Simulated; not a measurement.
# What CsYbCl3 (Pm-3m) distorts into, part 2 of 3

Wanted: the energy along a soft mode of CsYbCl3 (Pm-3m) and the structure at the end.

DFT PBEsol+U, scalar-relativistic, plane waves, PAW.

So far, highest frequency on the path or at a solved wavevector (cm⁻¹): step 2 (phonons on a q mesh) 276. Also lowest frequency on the path (cm⁻¹): step 2 -30.1.

## (5) Energy along the mode, all amplitudes (two of the runs are shown above)

An imaginary frequency means negative curvature, so the energy should fall and then rise again as anharmonic terms take over.

Numbers from this step:

```
depth at the lowest point sampled  : 1.018 meV/atom
largest atomic shift at that point : 0.32 Å
```

The energy from the parent by largest atomic shift:

```csv
largest atomic shift (Å),energy from the parent (meV/atom)
0.000,0
0.040,-0.037
0.080,-0.144
0.140,-0.407
0.220,-0.824
0.320,-1.02
0.450,0.644
0.600,8.62
```

Displacement at unit largest shift by atom:

```csv
atom,x (Å),y (Å),z (Å),size
Cs1,0.000,0.000,0.000,0.000
Cs2,0.000,0.000,0.000,0.000
Yb3,0.000,0.000,0.000,0.000
Yb4,0.000,0.000,0.000,0.000
Cl5,0.707,-0.707,0.000,1.000
Cl6,-0.707,0.707,0.000,1.000
Cl7,0.000,0.000,0.707,0.707
Cl8,0.000,0.000,-0.707,0.707
Cl9,0.000,0.000,-0.707,0.707
Cl10,0.000,0.000,0.707,0.707
```

The lowest of the steps tried is at 0.32 Å, 1.02 meV/atom below the parent; the bottom of the well need not coincide with a step.

## (6) Relaxing from the distorted cell

Starting from the lowest point found, all atoms and the cell are let go, so that strain and other modes of the same symmetry can join in.

Contents of input.yaml:

```yaml
crystal:
  lattice:
    - [5.3753260302, 5.3753260302, 0.0]
    - [5.3753260302, 0.0, 5.3753260302]
    - [5.3753260302, 0.0, -5.3753260302]
  atoms:
    - { symbol: Cs, position: [0.0, 0.5, 0.5] }
    - { symbol: Cs, position: [0.0, 0.0, 1.0] }
    - { symbol: Yb, position: [0.5, 0.25, 0.75] }
    - { symbol: Yb, position: [0.5, 0.75, 0.25] }
    - { symbol: Cl, position: [0.4579050333, 0.5420949667, 0.5420949667] }
    - { symbol: Cl, position: [0.5420949667, -0.0420949667, -0.0420949667] }
    - { symbol: Cl, position: [0.0, 0.0210474833, 0.4789525167] }
    - { symbol: Cl, position: [0.0, 0.4789525167, 0.0210474833] }
    - { symbol: Cl, position: [0.5, 0.4789525167, 0.0210474833] }
    - { symbol: Cl, position: [0.5, 0.0210474833, 0.4789525167] }
kpoints:
  mp_grid: { grid: [4, 4, 4] }
hamiltonian:
  xc: pbesol
  hubbard: { sites: [{ species: Yb, l: f, u_eff: 6.0 }] }
scf:
  occupations: { method: fixed }
output:
  forces: true
  stress: true
  eigenvalues: true
relax:
  adjacent_minimum: "off"
  f_tol: 0.002
  max_steps: 120
  cell: { stress_tol: 0.03 }
```

On the command line:

```
dft run input.yaml --threads 8 --pin off --max-ram 14336MiB --backend cpu --events-out ev --progress --plain --runs-dir out
```

Numbers of over 12 decimals in the logs are rounded to 6 here.

Log:

```text
[...]
Crystal: 10 atoms, lattice volume = 310.631 Å³
Basis set: ecut = 420 eV, 5985 PW (Γ), exchange–correlation on 108×108×108 points (8 copies of the dense FFT grid, shifted against one another)
Bands: 65, of which v1, the nominal top of the filled ones, is band 54 counted from 1 (53 counted from 0)
Symmetry: 8 space group operations
[...]
k-points: 18 of 64
[...]
SCF iter   1: F=—  HF=-44914.089879 eV  |F-HF|=—  |Δ(HF+E_count)|=         —  Δρ=4.07e-2  dr2=7.07e0  ethr=3.10e-3  ⟨swp⟩=7.7  Hψ=3948  notcnv=0  defer=111
[...]
SCF iter   9: F=-44911.286432 eV  HF=-44911.286432 eV  |F-HF|=6.23e-8  |Δ(HF+E_count)|=   1.04e-6  Δρ=4.26e-6  dr2=6.64e-8  ethr=9.26e-11  ⟨swp⟩=18.6  Hψ=10298  notcnv=0
SCF 1 converged in 9 iterations: F = -44911.286432 eV  dr2 = 6.64e-8
[...]
relax step   1: F+E_penalty+E_count = -44911.28643177 eV  Δ(F+E_penalty+E_count) = +0.000e0 eV  max|allowed force component| = 2.014e-2 eV/Å  Δτ_max = 0.0000 Å  P = -0.104 GPa  Ω = 310.631 Å³  (9 SCF iters, dr2 threshold 1.00e-7 eV, accepted)
Crystal: 10 atoms, lattice volume = 309.778 Å³
Basis set: ecut = 420 eV, 6013 PW (Γ), exchange–correlation on 108×108×108 points (8 copies of the dense FFT grid, shifted against one another)
[...]
iter 1 solved again at ethr=4.22e-7 eV; its pass at ethr=3.10e-3 eV (dr2=4.56e-4 eV) is discarded
[...]
SCF iter   6: F=-44911.288599 eV  HF=-44911.288599 eV  |F-HF|=2.65e-8  |Δ(HF+E_count)|=   1.51e-7  Δρ=3.06e-6  dr2=4.76e-8  ethr=1.66e-10  ⟨swp⟩=15.2  Hψ=8475  notcnv=0
SCF 2 converged in 6 iterations: F = -44911.288599 eV  dr2 = 4.76e-8
relax step   2: F+E_penalty+E_count = -44911.28859888 eV  Δ(F+E_penalty+E_count) = -2.167e-3 eV  max|allowed force component| = 1.129e-2 eV/Å  Δτ_max = 0.0058 Å  P = -0.033 GPa  Ω = 309.778 Å³  energy of the carried Pulay correction = +1.115e-4 eV  (6 SCF iters, dr2 threshold 1.80e-7 eV, accepted)
Crystal: 10 atoms, lattice volume = 309.365 Å³
Basis set: ecut = 420 eV, 6041 PW (Γ), exchange–correlation on 108×108×108 points (8 copies of the dense FFT grid, shifted against one another)
[...]
SCF iter   7: F=-44911.289233 eV  HF=-44911.289233 eV  |F-HF|=2.50e-9  |Δ(HF+E_count)|=   3.93e-8  Δρ=5.93e-7  dr2=2.01e-9  ethr=1.91e-11  ⟨swp⟩=15.6  Hψ=8417  notcnv=0
SCF 3 converged in 7 iterations: F = -44911.289233 eV  dr2 = 2.01e-9
relax step   3: F+E_penalty+E_count = -44911.28923315 eV  Δ(F+E_penalty+E_count) = -6.343e-4 eV  max|allowed force component| = 3.079e-3 eV/Å  Δτ_max = 0.0095 Å  P = +0.000 GPa  Ω = 309.365 Å³  energy of the carried Pulay correction = +1.655e-4 eV  (7 SCF iters, dr2 threshold 2.07e-8 eV, accepted)
[...]
relax step   4: F+E_penalty+E_count = -44911.28933854 eV  Δ(F+E_penalty+E_count) = -1.054e-4 eV  max|allowed force component| = 1.033e-3 eV/Å  Δτ_max = 0.0129 Å  P = +0.007 GPa  Ω = 309.198 Å³  energy of the carried Pulay correction = +1.874e-4 eV  (8 SCF iters, dr2 threshold 5.92e-10 eV, accepted)
[...]
relax step   5: F+E_penalty+E_count = -44911.28929375 eV  Δ(F+E_penalty+E_count) = +4.479e-5 eV  max|allowed force component| = 3.319e-3 eV/Å  Δτ_max = 0.0041 Å  P = -0.006 GPa  Ω = 309.347 Å³  energy of the carried Pulay correction = +1.679e-4 eV  (8 SCF iters, rejected (line search))
[...]
relax step   6: F+E_penalty+E_count = -44911.28933014 eV  Δ(F+E_penalty+E_count) = +8.397e-6 eV  max|allowed force component| = 1.432e-4 eV/Å  Δτ_max = 0.0011 Å  P = -0.002 GPa  Ω = 309.293 Å³  energy of the carried Pulay correction = +1.749e-4 eV  (8 SCF iters, accepted)
[...]
SCF iter   1: F=—  HF=-44911.289304 eV  |F-HF|=—  |Δ(HF+E_count)|=         —  Δρ=6.33e-6  dr2=2.38e-8  ethr=5.66e-7  ⟨swp⟩=3.6  Hψ=7181  notcnv=0  defer=160
eigensolver tolerance schedule: the retry pair's looser diagonalisation over-reported the residual by 25740.96 of it (diagonalisation noise at an unbounded share of the residual, at the tolerance the schedule requests for it); recorded, not acted on — ethr = c·dr2/N_el stays at c = 1.0e-1
[...]
SCF iter   2: F=—  HF=-44911.289169 eV  |F-HF|=—  |Δ(HF+E_count)|=   1.35e-4  Δρ=4.93e-6  dr2=3.88e-8  ethr=2.20e-11  ⟨swp⟩=4.0  Hψ=3684  notcnv=0  defer=156
[...]
SCF iter   6: F=-44911.289169 eV  HF=-44911.289169 eV  |F-HF|=1.46e-11  |Δ(HF+E_count)|=   2.98e-9  Δρ=3.33e-8  dr2=1.10e-12  ethr=1.00e-12  ⟨swp⟩=19.8  Hψ=9155  notcnv=0
SCF 7 converged in 6 iterations: F = -44911.289169 eV  dr2 = 1.10e-12
relax step   7: F+E_penalty+E_count = -44911.28916944 eV  Δ(F+E_penalty+E_count) = +1.607e-4 eV  max|allowed force component| = 1.426e-4 eV/Å  Δτ_max = 0.0000 Å  P = -0.002 GPa  Ω = 309.293 Å³  stress off target by 2.45e-3 GPa  SCF on the basis re-selected at this cell (its energy is not comparable with the rows above)  (6 SCF iters)
basis re-selected at this cell: Δ(F+E_penalty+E_count) = +1.607e-4 eV, ΔP = -0.000 GPa vs the last step (what re-selecting the basis moved, of the pressure what is left beyond the Pulay correction that the steps carried, after the strain that the cell walked since its last selection, with what the two solves' SCF thresholds leave and, on support functions, any second-order correction that the steps lacked; it is no m [...]
SCF converged after 6 iterations
Free energy (F): -44911.289169 eV
[...]
Internal energy: -44911.289169 eV  (E = F + TS)
E sigma→0 (E₀):  -44911.289169 eV
Fermi energy:    5.231411 eV
[...]
--- Forces (eV/Å), atoms counted from 1 ---
  atom   1  Cs     0.00014256    -0.00014256     0.00000000
  atom   2  Cs    -0.00014256     0.00014256     0.00000000
  atom   3  Yb     0.00000000     0.00000000    -0.00000000
  atom   4  Yb     0.00000000     0.00000000     0.00000000
  atom   5  Cl    -0.00005584     0.00005584     0.00000000
  atom   6  Cl     0.00005584    -0.00005584     0.00000000
  atom   7  Cl    -0.00000000     0.00000000     0.00004409
  atom   8  Cl     0.00000000     0.00000000    -0.00004409
  atom   9  Cl     0.00000000    -0.00000000    -0.00004409
  atom  10  Cl    -0.00000000     0.00000000     0.00004409
  max |Σ_I F_I| component: 2.17e-19 eV/Å
--- Stress (GPa, compression-positive) ---
       -0.002135      -0.000320      -0.000000
       -0.000320      -0.002135       0.000000
       -0.000000       0.000000      -0.002258
  P = ⅓ Tr σ = -0.0022 GPa (-0.022 kbar)
--- Band table (eV; the first three rows and the last of 18) ---
  k-point 0: bands = [... 50 lower, 5.0785, 5.2209, 5.2268, 5.2314, 8.3567, 8.8526, 8.9004, 8.9109, ... 7 higher]
  k-point 1: bands = [... 50 lower, 5.0655, 5.1486, 5.1773, 5.1819, 8.9407, 9.1989, 9.2338, 9.2733, ... 7 higher]
  k-point 2: bands = [... 50 lower, 5.0846, 5.0870, 5.0906, 5.0919, 9.7773, 9.7796, 9.8672, 9.8908, ... 7 higher]
  k-point 17: bands = [... 50 lower, 5.1100, 5.1100, 5.1246, 5.1246, 9.7711, 9.7711, 10.3032, 10.3032, ... 7 higher]
Occupation matrices written to <dir>
--- Relaxed structure (6 steps of the walk, 5 accepted, 1 SCFs on fresh bases) ---
  F+E_penalty+E_count = -44911.28916944 eV   max|allowed force component| = 1.426e-4 eV/Å   (the final SCF, on the basis selected at the relaxed cell)
  cell:  # Å, volume = 309.2933 Å³
    - [5.349991, 5.349991, 0.0]
    - [5.37529071436, -0.025299, 5.352372]
    - [5.37529071436, -0.025299, -5.352372]
  atoms:
    - { symbol: Cs, position: [0.00245639, 0.497544, 0.497544] }
    - { symbol: Cs, position: [-0.00245639, 0.00245639, 1.002456] }
    - { symbol: Yb, position: [0.500000, 0.250000, 0.750000] }
    - { symbol: Yb, position: [0.500000, 0.750000, 0.250000] }
    - { symbol: Cl, position: [0.456770, 0.543230, 0.543230] }
    - { symbol: Cl, position: [0.543230, -0.043230, -0.043230] }
    - { symbol: Cl, position: [0.0, 0.022457, 0.477543] }
    - { symbol: Cl, position: [0.0, 0.477543, 0.022457] }
    - { symbol: Cl, position: [0.500000, 0.477543, 0.022457] }
    - { symbol: Cl, position: [0.500000, 0.022457, 0.477543] }
```

Run time: 20 s. Hardware: 8 threads of Intel Xeon Platinum 8559C (Emerald Rapids), shared host; peak memory 1.6 GiB; 2.4 min of CPU time.

The steps of the relaxation:

```csv
step,energy less that of the first step (eV),largest force component (eV/Å),pressure (GPa),volume (Å³)
1,0.0000,0.0201,-0.10,310.63
2,-0.0022,0.0113,-0.03,309.78
3,-0.0028,0.0031,0.00,309.36
4,-0.0029,0.0010,0.01,309.20
5,-0.0029,0.0033,-0.01,309.35
6,-0.0029,0.0001,0.00,309.29
7*,-0.0027,0.0001,0.00,309.29
```

Relaxation steps marked * repeat the geometry before them on a plane-wave basis chosen anew for their cell, so energy and pressure can jump there. Relaxation step 5 was tried and not accepted.

Forces are held to the 8 operations that the run works with; a distortion that breaks them can't arise in this run.

```csv
"conventional cell, symmetrised",before,after,change
a (Å),7.602,7.566,-0.5 %
b (Å),10.751,10.705,-0.4 %
c (Å),7.602,7.638,+0.5 %
volume (Å³/atom),31.06,30.93,-0.4 %
```

The atoms that moved most (Å, as changes of fractional coordinates times the final cell):

```csv
atom,dx,dy,dz,length
Cs1,-0.013,0.013,0.000,0.019
Cs2,0.013,-0.013,0.000,0.019
Cl8,0.000,0.000,-0.015,0.015
Cl7,0.000,0.000,0.015,0.015
Cl10,0.000,0.000,0.015,0.015
Cl9,0.000,0.000,-0.015,0.015
Cl5,0.006,-0.006,0.000,0.009
Cl6,-0.006,0.006,0.000,0.009
```

Numbers from this step:

* pressure: -0.002176 GPa
* gap on the k-mesh: 3.125 eV
* volume per atom: 30.93 Å³

The distorted start has space group Imma; the relaxation ends in Imma.

## (7) The new phase in its own primitive cell

The relaxed structure is symmetrised, reduced to its primitive cell and relaxed tightly, as its phonons need.

Contents of input.yaml:

```yaml
crystal:
  lattice:
    - [-3.7830151225, 5.3523715582, 3.8187939074]
    - [3.7830151225, -5.3523715582, 3.8187939074]
    - [3.7830151225, 5.3523715582, -3.8187939074]
  atoms:
    - { symbol: Cs, position: [0.2475436085, 0.9975436085, 0.25] }
    - { symbol: Cs, position: [0.7524563915, 0.0024563915, 0.75] }
    - { symbol: Yb, position: [0.0, 0.5, 0.5] }
    - { symbol: Yb, position: [0.5, 0.5, 0.0] }
    - { symbol: Cl, position: [0.2932296473, 0.5432296473, 0.75] }
    - { symbol: Cl, position: [0.7067703527, 0.4567703527, 0.25] }
    - { symbol: Cl, position: [0.7724573315, 0.5, 0.7724573315] }
    - { symbol: Cl, position: [0.2275426685, 0.5, 0.2275426685] }
    - { symbol: Cl, position: [0.2275426685, 0.0, 0.7275426685] }
    - { symbol: Cl, position: [0.7724573315, 0.0, 0.2724573315] }
kpoints:
  mp_grid: { grid: [4, 4, 4] }
hamiltonian:
  xc: pbesol
  hubbard: { sites: [{ species: Yb, l: f, u_eff: 6.0 }] }
scf:
  occupations: { method: fixed }
output:
  forces: true
  stress: true
  eigenvalues: true
relax:
  adjacent_minimum: "off"
  f_tol: 0.001
  max_steps: 60
  cell: { stress_tol: 0.01 }
```

Log:

```text
[...]
Crystal: 10 atoms, lattice volume = 309.293 Å³
Basis set: ecut = 420 eV, 6041 PW (Γ), exchange–correlation on 108×108×108 points (8 copies of the dense FFT grid, shifted against one another)
Bands: 65, of which v1, the nominal top of the filled ones, is band 54 counted from 1 (53 counted from 0)
Symmetry: 8 space group operations
[...]
k-points: 18 of 64
[...]
- { symbol: Yb, position: [0.0, 0.5, 0.5] }
    - { symbol: Yb, position: [0.500000, 0.500000, 0.0] }
    - { symbol: Cl, position: [0.2932296473, 0.5432296473, 0.75] }
    - { symbol: Cl, position: [0.706770, 0.456770, 0.250000] }
    - { symbol: Cl, position: [0.772457, 0.500000, 0.772457] }
    - { symbol: Cl, position: [0.227543, 0.5, 0.2275426685] }
    - { symbol: Cl, position: [0.227543, 0.0, 0.727543] }
    - { symbol: Cl, position: [0.772457, 1.1102230246251565e-16, 0.272457] }
[key lines of the parts left out:]
SCF converged after 8 iterations
Free energy (F): -44911.289169 eV
Fermi energy:    5.231410 eV
P = ⅓ Tr σ = -0.0022 GPa (-0.022 kbar)
```

The job ended after 6.9 s (8 threads; peak memory 1.6 GiB; 48 s of CPU time).

Little changed from the start: no atom moved by 0.005 Å and no cell edge by 0.1 %.

This step gave:

```yaml
direct_gap_on_mesh: 3.125 eV
```

The largest force component left is 0.20 meV/Å and the pressure is -0.002 GPa, within the tolerances set. The cell now holds 30.93 Å³/atom.

(Part 2 of 3 ends here.)

[Logs are printed without paths, hosts, clocks, repeated set-up lines and the standing remarks that a program may print on its own settings, such as how far it seeks lower states.]

[Hosts, paths, dates, database ids (printed as entryN), source tags and the programs' standing remarks are cut or masked in the printed files.]
